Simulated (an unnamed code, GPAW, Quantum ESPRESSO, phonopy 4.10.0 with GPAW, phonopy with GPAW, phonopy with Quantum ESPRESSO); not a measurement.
## GaP: vibrational entropy S against temperature, fitted and tested on a withheld row

System: GaP, 1 Ga and 1 P in the cell, space group F-43m. Cell as run: a = 3.920, b = 3.920, c = 3.920 Å, angles 60.0, 60.0, 60.0°, 2 atoms.

Method: DFT PBE, scalar-relativistic, plane waves, GPAW PAW setups (phonopy 4.10.0 with GPAW 26.7.0). Settings shared by all rows: cutoff 600 eV, smearing width 0.01 eV, 4×4×4 k-mesh, own relaxed cell on, 2×2×2 supercell, displacement 0.03 Å, n displaced cells 2. These are harmonic frequencies at zero temperature: anharmonic shifts and linewidths and thermal expansion are left out. The q mesh stands for a supercell only 7.8 Å across, so branches between the solved wavevectors are rough.

Harmonic thermodynamic functions per atom, summed by phonopy over a mesh off the zone centre; melting is ignored.

Computed values, one withheld:

| temperature (K) | vibrational entropy S (J/mol-atom/K) |
| --- | --- |
| 0 | 0.00 |
| 50 | 2.66 |
| 100 | 8.17 |
| 200 | 18.75 |
| 300 | 27.09 |
| 400 | 33.58 |
| 500 | 38.82 |
| 600 | 43.18 |
| 700 | ? |
| 800 | 50.18 |
| 900 | 53.06 |
| 1000 | 55.66 |

Q: Choose a law, fit it, and give the withheld vibrational entropy S (temperature = 700 K).

**Law.** At high temperature the harmonic entropy is S = 3R [ln(T/θ₀) + 1] + b/T², with kθ₀ the geometric mean of ħω, so S − 3R ln T is a straight line in 1/T² (3R = 24.943 J/(mol K), T in K). Only rows from 300 K up are used. In symbols, S − 3R ln T = c0 + c1 (10⁴/T²), with vibrational entropy S in J/mol-atom/K.

**Fit.** Least squares on 7 rows: the means are 0.0399084 for 10⁴/T² and -116.206 for S − 3R ln T; the sums about the means are Sxx = 0.00797109 and Sxy = 0.115564. So c1 = Sxy/Sxx = 14.4979 and c0 = -116.206 − c1 × 0.0399084 = -116.784.

| temperature (K) | 10⁴/T² | S − 3R ln T | computed | fit | computed − fit |
| --- | --- | --- | --- | --- | --- |
| 300 | 0.11111 | -115.1817 | 27.09 | 27.099 | -0.009 |
| 400 | 0.0625 | -115.8675 | 33.58 | 33.570 | 0.010 |
| 500 | 0.04 | -116.1935 | 38.82 | 38.809 | 0.011 |
| 600 | 0.027778 | -116.3812 | 43.18 | 43.180 | 0.000 |
| 800 | 0.015625 | -116.5569 | 50.18 | 50.179 | 0.001 |
| 900 | 0.012346 | -116.6149 | 53.06 | 53.070 | -0.010 |
| 1000 | 0.01 | -116.6429 | 55.66 | 55.664 | -0.004 |

The intercept is 3R (1 − ln θ₀), so θ₀ = exp(1 − c0/3R) = 294 K, or 204 cm⁻¹.

**Prediction.** At temperature = 700 K, 10⁴/T² = 0.020408, the fit gives S − 3R ln T = -116.4881, so the law predicts 46.918 J/mol-atom/K. The computed value is 46.92 J/mol-atom/K, within one unit of its last digit of the prediction. The row lies between fitted rows, so this is an interpolation.

Cost of the run (GPAW, forces on displaced supercells, PBE, GaP, 2 atoms in the unit cell, k-mesh 4×4×4, supercell 2×2×2): 4 min of wall time on 4 MPI ranks of Arm Neoverse V1, shared host.

[Hosts, paths, dates, database ids (printed as entryN), source tags and the programs' standing remarks are cut or masked in the printed files.]

[This study's Quantum ESPRESSO runs used version 7.5.]
